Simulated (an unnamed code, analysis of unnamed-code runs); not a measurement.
# V_S (site 2) in SrAl2S4 (Cccm): configuration coordinates and capture (+1/0), part 2 of 2

How strongly does a change of charge at V_S (site 2) couple to the lattice of SrAl2S4 (Cccm)? We take a cell of 126 host atoms with 1 S taken out, with the states relaxed beforehand.

unnamed code; plane-wave PAW DFT, PBEsol; two charge states of a defect supercell on the line between their minima, with what follows for optical transitions and capture.

So far. Step 3 (Single points along the line): On a common scale the upper curve is charge +1 with an electron at the conduction bottom, so its minimum is set 2.78 eV (gap less level) over that of charge 0. Step 4 (Analysis of the line): ΔQ = 3.081 amu½ Å, ΔR = 0.491 Å, so the mode's mass is 39.3 amu. Point groups read at 0.1 Å tolerance: 2 (lower state), 2 (upper state).

## Step 6: Orbitals for the electron–phonon coupling

Level of this step: plane-wave DFT on norm-conserving files, PBEsol; tight single point of a defect supercell with an export of orbitals (unnamed code).

The coupling needs overlaps of orbitals at neighbouring structures, which the program takes from norm-conserving runs with a tight threshold. They are made at the minimum of charge 0, the less charged state, and at four steps along the line, two short and two twice as long. The cutoff is set under the files' recommended 925 eV to save time; its effect on the coupling is not tested here.

The input cc1.nc0/input.yaml has the atoms of cc1.q0.l0/input.yaml; these sections differ:

```yaml
crystal:
  symmetry: { detect: false }
basis:
  xc_grid: 2
  ecutwfc: 820
hamiltonian:
  xc: pbesol
  pseudopotentials: { kind: nc }
scf:
  occupations: { method: fermi_dirac, width: 0.01 }
  max_iter: 120
  lower_state_search: "off"
  n_extra_bands: 97
  convergence: { dr2_threshold: "1.0e-12 eV" }
output:
  orbitals: { bands: [v30, c30], seedname: "../cc1.nc0" }
  eigenstates: { localisation: true }
checkpoint:
  write: "../cc1.nc0.run"
  compress: false
  write_wavefunctions: true
  write_every: 100000
```

Left out against it: crystal.host.

The run is started by

```bash
dft run input.yaml --threads 4 --pin off --max-ram 7536MiB --backend cpu --events-out ev --progress --plain --runs-dir out
```

Numbers of over 12 decimals in the logs are rounded to 6 here.

The log of the run:

```text
[...]
Warning: basis.ecutwfc = 820 eV is below the records' recommended 925.187132 eV, and the density's cutoff is lower with it unless basis.ecutrho_ratio is high enough to keep the records' density cutoff: compare with a run at a higher cutoff
[...]
Crystal: 125 atoms, lattice volume = 2874.853 Å³
Basis set: ecut = 820 eV, 153245 PW (Γ), exchange–correlation on 360×360×200 points (8 copies of the dense FFT grid, shifted against one another)
Bands: 454, of which v1, the nominal top of the filled ones, is band 357 counted from 1 (356 counted from 0)
Symmetry: 1 space group operations
k-points: 1
[...]
SCF iter   1: F=—  HF=-40514.668384 eV  |F-HF|=—  |Δ(HF+E_count)|=         —  Δρ=3.66e-2  dr2=6.64e1  ethr=3.10e-3  ⟨swp⟩=13.0  Hψ=2571  notcnv=0  defer=36
[...]
SCF iter  16: F=-40489.671007 eV  HF=-40489.671007 eV  |F-HF|=3.64e-11  |Δ(HF+E_count)|=  7.28e-12  Δρ=1.61e-9  dr2=1.63e-13  ethr=1.00e-12  ⟨swp⟩=3.0  Hψ=1011  notcnv=0
Converged-ψ floor refinement (derivative, response, wavefunction or occupation consumer): ⟨swp⟩=47.0  Hψ=3547  notcnv=0
SCF 1 converged in 16 iterations: F = -40489.671007 eV  dr2 = 1.63e-13
SCF converged after 16 iterations
Free energy (F): -40489.671007 eV
[...]
Internal energy: -40489.671007 eV  (E = F + TS)
E sigma→0 (E₀):  -40489.671007 eV
Fermi energy:    6.688203 eV
[...]
--- Band table (eV) ---
[...]
```

Elapsed: 2.1 min, on 4 threads of Intel Xeon 6975P-C (Granite Rapids), shared host; peak memory 6.9 GiB.

Levels next to the filling edge (bands from 0):

```csv
spin,band,energy (eV),occupation,spread over (atoms)
both,351,4.315,2.00,36.3
both,352,4.344,2.00,74.4
both,353,4.350,2.00,61.4
both,354,4.366,2.00,42.7
both,355,4.376,2.00,43.8
both,356,5.342,2.00,6.4
both,357,8.034,0.00,10.4
both,358,8.234,0.00,90.1
both,359,8.278,0.00,32.6
both,360,8.298,0.00,91.7
both,361,8.336,0.00,120.8
```

The displaced runs:

```csv
Q (amu½ Å),outcome,energy less the first (meV),time
-0.2591,converged,6.48,2 min
-0.1295,converged,1.72,1.9 min
0.1295,converged,1.24,1.9 min
0.2591,converged,5.37,2 min
```

## Step 7: The coupling

The slope of the matrix element between the defect level and the band-edge states, along the line, is the coupling that drives capture.

The input, cc1.yaml:

```yaml
reference: cc1.nc0.orbitals
displaced: [cc1.nc1.orbitals, cc1.nc2.orbitals, cc1.nc3.orbitals, cc1.nc4.orbitals]
states: [v8, c8]
```

The run is started by

```bash
dft overlap-orbitals cc1.yaml
```

The log of the run:

```text
5 exports of 60 bands, 1 k-points, 1 spin channels
  cc1.nc1.orbitals: displacement 0.0413 Å, of one atom 0.0240 Å at most, of the centre of mass 0.0000 Å (removed); Q -0.25910 amu^1/2 Å
[...]
electron–phonon couplings W at the reference, in eV/(amu^1/2 Å), by a polynomial of degree 3 in Q (geometries fitted: 4); the fit error is an estimate, the difference from a quadratic fit; collinearity error 9.8e-8
k-point 0 (0.0000, 0.0000, 0.0000)
  state  energy (eV)  occupation  completeness       dE/dQ
  v8          4.1650      2.0000      0.999887    -0.01157
  v7          4.1821      2.0000      0.999827    -0.00851
  v6          4.3150      2.0000      0.999963    -0.00615
  v5          4.3436      2.0000      0.999977    -0.01285
  v4          4.3497      2.0000      0.999976    -0.01366
  v3          4.3663      2.0000      0.999982    -0.00956
  v2          4.3763      2.0000      0.999956    -0.00527
  v1          5.3423      2.0000      0.999424     0.41625
  c1          8.0341      0.0000      0.999677     0.16356
  c2          8.2341      0.0000      0.999932    -0.00120
  c3          8.2782      0.0000      0.999271     0.14810
  c4          8.2982      0.0000      0.999979    -0.01198
  c5          8.3363      0.0000      0.999952    -0.00055
  c6          8.3645      0.0000      0.999742     0.06128
  c7          8.5682      0.0000      0.999965    -0.00837
  c8          8.5723      0.0000      0.999893     0.00237
  pair         difference (eV)         |W| |W corrected|   fit error   |W| (eV per Å of the norm)  derivative coupling of corrected W (1/(amu^1/2 Å))
  c3 c6                 0.0863    0.085270      0.085264    0.000135                     0.534655             0.987718
  v6 v1                 1.0273    0.033042      0.032850    0.000039                     0.207178             0.031976
[...]
v1 c5                 2.9939    0.029011      0.029457    0.000025                     0.181904             0.009839
[...]
largest fit error between levels: 0.000135 eV/(amu^1/2 Å)
written to cc1.orbital_overlaps
```

Run time: 0.99 s. Hardware: 4 threads.

W = d⟨defect|H|band⟩/dQ in eV amu⁻½ Å⁻¹, root mean square over the states named: the first spread-out states under and over the defect level, with partners within 0.06 eV, five at most; they need not be the host's band edges:

```csv
carrier,spin,defect level,edge states,|W|,|W| with the projectors' correction,fit error,slope of the defect level (same unit)
hole,both,v1,v2 v3 v4 v5,0.00601,0.00595,7.3e-6,0.416
electron,both,v1,c2 c3,0.00264,0.00246,5.8e-6,0.416
```

The largest couplings of the defect level to single states of the window: v6 (-1.03 eV) 0.033, c5 (+2.99 eV) 0.029, c7 (+3.23 eV) 0.019, v5 (-1.00 eV) 0.012, c2 (+2.89 eV) 0.0035.

## Step 8: Masses of the carriers

A charged centre draws or repels the carrier, by a factor that depends on its mass.

The input, masses/input.yaml:

```yaml
crystal:
  lattice:
    - [2.9585428158, -5.1834085452, 0.0]
    - [2.9585428158, 5.1834085452, 0.0]
    - [0.0, 0.0, 10.4147745214]
  atoms:
    - { symbol: Sr, position: [0.5, 0.5, 0.25] }
    - { symbol: Sr, position: [0.5, 0.5, 0.75] }
    - { symbol: Al, position: [0.7627812155, 0.2396273629, 0.0] }
    - { symbol: Al, position: [0.2372187845, 0.7603726371, 0.0] }
    - { symbol: Al, position: [0.7603726371, 0.2372187845, 0.5] }
    - { symbol: Al, position: [0.2396273629, 0.7627812155, 0.5] }
    - { symbol: S, position: [0.3527276936, 0.1821343324, 0.0] }
    - { symbol: S, position: [0.6472723064, 0.8178656676, 0.0] }
    - { symbol: S, position: [0.8178656676, 0.6472723064, 0.5] }
    - { symbol: S, position: [0.1821343324, 0.3527276936, 0.5] }
    - { symbol: S, position: [0.5, 0.0, 0.3348619159] }
    - { symbol: S, position: [0.0, 0.5, 0.1651380841] }
    - { symbol: S, position: [0.5, 0.0, 0.6651380841] }
    - { symbol: S, position: [0.0, 0.5, 0.8348619159] }
basis:
  ecutwfc: 420
  xc_grid: 2
hamiltonian:
  xc: pbesol
kpoints:
  mp_grid: { grid: [6, 6, 3] }
scf:
  occupations: { method: fixed }
  n_extra_bands: 6
  self_checks: high
output:
  eigenstates:
    kpoints:
      - [0.0, 0.0, 0.473958]
      - [0.014126, 0.014126, 0.473958]
      - [-0.014126, -0.014126, 0.473958]
      - [-0.02474895, 0.02474895, 0.473958]
      - [0.02474895, -0.02474895, 0.473958]
      - [0.0, 0.0, 0.52368489]
      - [0.0, 0.0, 0.42423111]
      - [0.0, 0.0, 0.213542]
      - [0.014126, 0.014126, 0.213542]
      - [-0.014126, -0.014126, 0.213542]
      - [-0.02474895, 0.02474895, 0.213542]
      - [0.02474895, -0.02474895, 0.213542]
      - [0.0, 0.0, 0.26326889]
      - [0.0, 0.0, 0.16381511]
checkpoint:
  read: "../edges.run"
```

The run is started by

```bash
dft run input.yaml --threads 4 --pin off --max-ram 7536MiB --backend cpu --events-out ev --progress --plain --runs-dir out
```

The log of the run:

```text
[...]
Crystal: 14 atoms, lattice volume = 319.428 Å³
Basis set: ecut = 420 eV, 6223 PW (Γ), exchange–correlation on 80×80×144 points (8 copies of the dense FFT grid, shifted against one another)
Bands: 46, of which v1, the nominal top of the filled ones, is band 40 counted from 1 (39 counted from 0)
Symmetry: 8 space group operations
[...]
k-points: 26 of 108
[...]
SCF 1 converged in 2 iterations: F = -16182.442878 eV  dr2 = 7.25e-9
[...]
NSCF: frozen V_eff on 14 k-points
SCF converged after 2 iterations
Free energy (F): -16182.442878 eV
[...]
Internal energy: -16182.442878 eV  (E = F + TS)
E sigma→0 (E₀):  -16182.442878 eV
Fermi energy:    4.434270 eV
[...]
--- Band table (eV; the first three rows and the last of 26) ---
[...]
[... further k-points left out ...]
```

The job ended after 4.5 s (4 threads; peak memory 0.86 GiB).

Second differences of the edge levels at 0.03 Å⁻¹, averaged as inverse masses over directions and degenerate bands, give 0.62 mₑ for electrons and 0.85 mₑ for holes (no spin–orbit coupling). They enter the Sommerfeld factor and the thermal velocity alone.

## Step 9: Capture of an electron, charge +1 to 0

The curves, the energy released (gap less level) and the coupling give the rate of capture by emission of many phonons. The lines are broadened by 0.8 of the final state's quantum from a parabola through all points (the command fits its own curves, starred points included); the degeneracy counts equivalent final structures from the two point groups; the ions beyond the cell enter as one more mode, at the host's longitudinal optical energy from its linear-response run.

The input, cc1.electron.yaml:

```yaml
curves:
  runs:
    initial: [cc1.qp1_M1.lm0.4.run, cc1.qp1_M1.l0.run, cc1.qp1_M1.l0.5.run, cc1.qp1_M1.l1.run, cc1.qp1_M1.l1.4.run]
    final: [cc1.q0.lm0.4.run, cc1.q0.l0.run, cc1.q0.l0.5.run, cc1.q0.l1.run, cc1.q0.l1.4.run]
    polar_host:
      electronic_epsilon: 4.81
      static_epsilon: 8.55
      phonon_energy: "42.5 meV"
energy_released: "2.783 eV"
coupling: 0.00246
coupling_at: final
degeneracy: 1
carrier:
  effective_mass: 0.619
  charge_ratio: -1
  epsilon: 8.55
temperatures: [77, 150, 300, 350, 400, 600]
broadening: "19.3 meV"
```

The run is started by

```bash
dft capture-carriers cc1.electron.yaml
```

The log of the run:

```text
initial          Q = 3.1342 u^1/2 Å, phonon energy 0.02246 eV, fitted to 0.00548 eV r.m.s.
final            Q = -0.0154 u^1/2 Å, phonon energy 0.02367 eV, fitted to 0.01989 eV r.m.s.
crossing         Q = 7.8065 u^1/2 Å, 1.3176 eV over the initial minimum, past the computed points
off the line     0.0000 u^1/2 Å at the most
beyond the cell  phonon energy 0.04250 eV, Huang–Rhys factor 2.8695, in the rates and not in the crossing
volume           2874.85 Å^3
   T (K)   rate (1/s)   Sommerfeld   C (cm^3/s)     σ (cm^2)
    77.0   2.4624e-10     2.9542e1   2.0913e-29   2.7808e-36
   150.0    1.4317e-7     2.1166e1   8.7120e-27   8.2997e-34
   300.0    5.2132e-2     1.4968e1   2.2433e-21   1.5112e-28
   350.0     1.1893e0     1.3859e1   4.7386e-20   2.9553e-27
   400.0     1.6702e1     1.2965e1   6.2251e-19   3.6316e-26
   600.0     2.2823e4     1.0592e1   6.9494e-16   3.3103e-23
```

Wall time 0.67 s (4 threads).

The same call with one choice changed, at 300 K:

```csv
change,C (cm³/s),ratio to the first
none,2.24e-21,1
a broadening of 0.1 phonon quanta (wrong on purpose),1.95e-21,0.87
a broadening of 0.5 phonon quanta,2.06e-21,0.92
"2.983 eV released, off the level's value on purpose (wrong on purpose)",6.95e-24,0.0031
```

The fitted parabolas miss points or take in starred ones, and a rate that needs many phonons depends steeply on them.

## Step 10: Capture of a hole, charge 0 to +1

The curves, the energy released (the level) and the coupling give the rate of capture by emission of many phonons. The lines are broadened by 0.8 of the final state's quantum from a parabola through all points (the command fits its own curves, starred points included); the degeneracy counts equivalent final structures from the two point groups; the ions beyond the cell enter as one more mode, at the host's longitudinal optical energy from its linear-response run.

The input, cc1.hole.yaml:

```yaml
curves:
  runs:
    initial: [cc1.q0.lm0.4.run, cc1.q0.l0.run, cc1.q0.l0.5.run, cc1.q0.l1.run, cc1.q0.l1.4.run]
    final: [cc1.qp1_M1.lm0.4.run, cc1.qp1_M1.l0.run, cc1.qp1_M1.l0.5.run, cc1.qp1_M1.l1.run, cc1.qp1_M1.l1.4.run]
    polar_host:
      electronic_epsilon: 4.81
      static_epsilon: 8.55
      phonon_energy: "42.5 meV"
energy_released: "1.013 eV"
coupling: 0.00595
coupling_at: initial
degeneracy: 1
carrier:
  effective_mass: 0.851
  charge_ratio: 0
  epsilon: 8.55
temperatures: [150, 250, 300, 500, 600, 700]
broadening: "18.2 meV"
```

The run is started by

```bash
dft capture-carriers cc1.hole.yaml
```

The log of the run:

```text
initial          Q = 3.0964 u^1/2 Å, phonon energy 0.02367 eV, fitted to 0.01989 eV r.m.s.
[...]
crossing         Q = 4.2078 u^1/2 Å, 0.0828 eV over the initial minimum
off the line     0.0000 u^1/2 Å at the most
[...]
volume           2874.85 Å^3
   T (K)   rate (1/s)   Sommerfeld   C (cm^3/s)     σ (cm^2)
   150.0    5.2741e10     1.0000e0   1.5162e-10   1.6937e-17
   250.0    8.0489e10     1.0000e0   2.3139e-10   2.0021e-17
   300.0    9.2313e10     1.0000e0   2.6539e-10   2.0962e-17
   500.0    1.2259e11     1.0000e0   3.5243e-10   2.1562e-17
   600.0    1.3080e11     1.0000e0   3.7604e-10   2.1002e-17
   700.0    1.3648e11     1.0000e0   3.9235e-10   2.0288e-17
```

Run time: 0.54 s. Hardware: 4 threads.

The same call with one choice changed, at 300 K:

```csv
change,C (cm³/s),ratio to the first
none,2.65e-10,1
the coupling taken at the final minimum (wrong on purpose),8.92e-09,34
a broadening of 0.5 phonon quanta,2.65e-10,1.00
no polar mode of the host,1.55e-10,0.59
```

The fitted parabolas miss points or take in starred ones, and a rate that needs many phonons depends steeply on them.

## Step 11: What came out

| Quantity | Value |
| --- | --- |
| level (plus 1/0) above the valence top | 1.01 eV |
| ΔQ | 3.08 amu½ Å |
| relaxation energy of charge plus 1 | 0.60 eV |
| relaxation energy of charge 0 | 0.70 eV |
| effective phonon of charge 0 | 24 meV |
| Huang–Rhys factor of charge 0 | 28.9 |
| vertical level, plus 1 to 0 | 1.83 eV above the valence top |
| vertical level, 0 to plus 1 | 0.28 eV above the valence top |
| coupling to the filled band states v2 v3 v4 v5 | 0.0059 eV amu⁻½ Å⁻¹ |
| coupling to the empty band states c2 c3 | 0.0025 eV amu⁻½ Å⁻¹ |

In words: A change of charge +1/0 moves the atoms by ΔQ = 3.08 amu½ Å and the cell's lattice takes up 0.60 eV (charge +1) and 0.70 eV (charge 0). From the lower to the upper state's minimum the largest moves are 0.28 to 0.29 Å, by 2 Al atoms, 2.1 Å from the defect's centre. From the cell's curves alone, an electron falling from the conduction bottom emits at 2.09 eV, and lifting it back takes 3.38 eV. For +1 to 0, the corrected one-particle levels (1.32 and 2.42 eV) miss the vertical level from total energies (1.83 eV) by up to 0.59 eV; PBEsol's curvature in the occupation and the error of the finite-size corrections both go into that miss. With the corrections the emission is 1.97 eV, not 2.09: the difference comes from what the ions beyond the cell would take up later and the corrections and alignments at the two structures. Along this line the defect level barely couples to the empty band states taken, so the printed electron coefficient (2.2e-21 cm³/s at 300 K) isn't taken as a result: other states of the band, or modes off this line, can couple more. The hole coefficient changes by a factor of 1.00 with a broadening of 0.5 phonon quanta and 0.59 with no polar mode of the host. The command's parabolas miss the computed points by half a phonon quantum or more, or take in starred points, so crossing and rate of the hole are rough. Capture of a hole releases 1.01 eV; the fitted curves cross 0.08 eV over the initial minimum (the host's polar mode, which takes up energy too, isn't in these curves), and C is 2.7e-10 cm³/s at 300 K: weak for a trap, but above radiative capture (about 1e-13 cm³/s). One coordinate stands for all modes. Where the curves cross high up or not at all, a rate falls steeply with the energy released, so the functional's gap error can move it by orders of magnitude. Ions beyond the cell can't answer the change of charge, so relaxation energies and S on the line, which come from uncorrected cell energies, are too small in ionic hosts, in small cells by a factor that can pass two. The runs told in this session's steps took 17 min of wall time together, on 4 threads. What this leaves open: sampling at the zone centre alone can move energies of charged and open-shell states by tenths of an eV or more in cells of this size; PBEsol makes the gap too small and tends to spread out bound carriers.

[Logs are printed without paths, hosts, clocks, repeated set-up lines and the standing remarks that a program may print on its own settings, such as how far it seeks lower states.]

[Hosts, paths, dates, database ids (printed as entryN), source tags and the programs' standing remarks are cut or masked in the printed files.]

[For some hosts the program warned that the k-mesh of the response run may be too coarse for force constants and the static dielectric constant; such warnings are not shown here.]
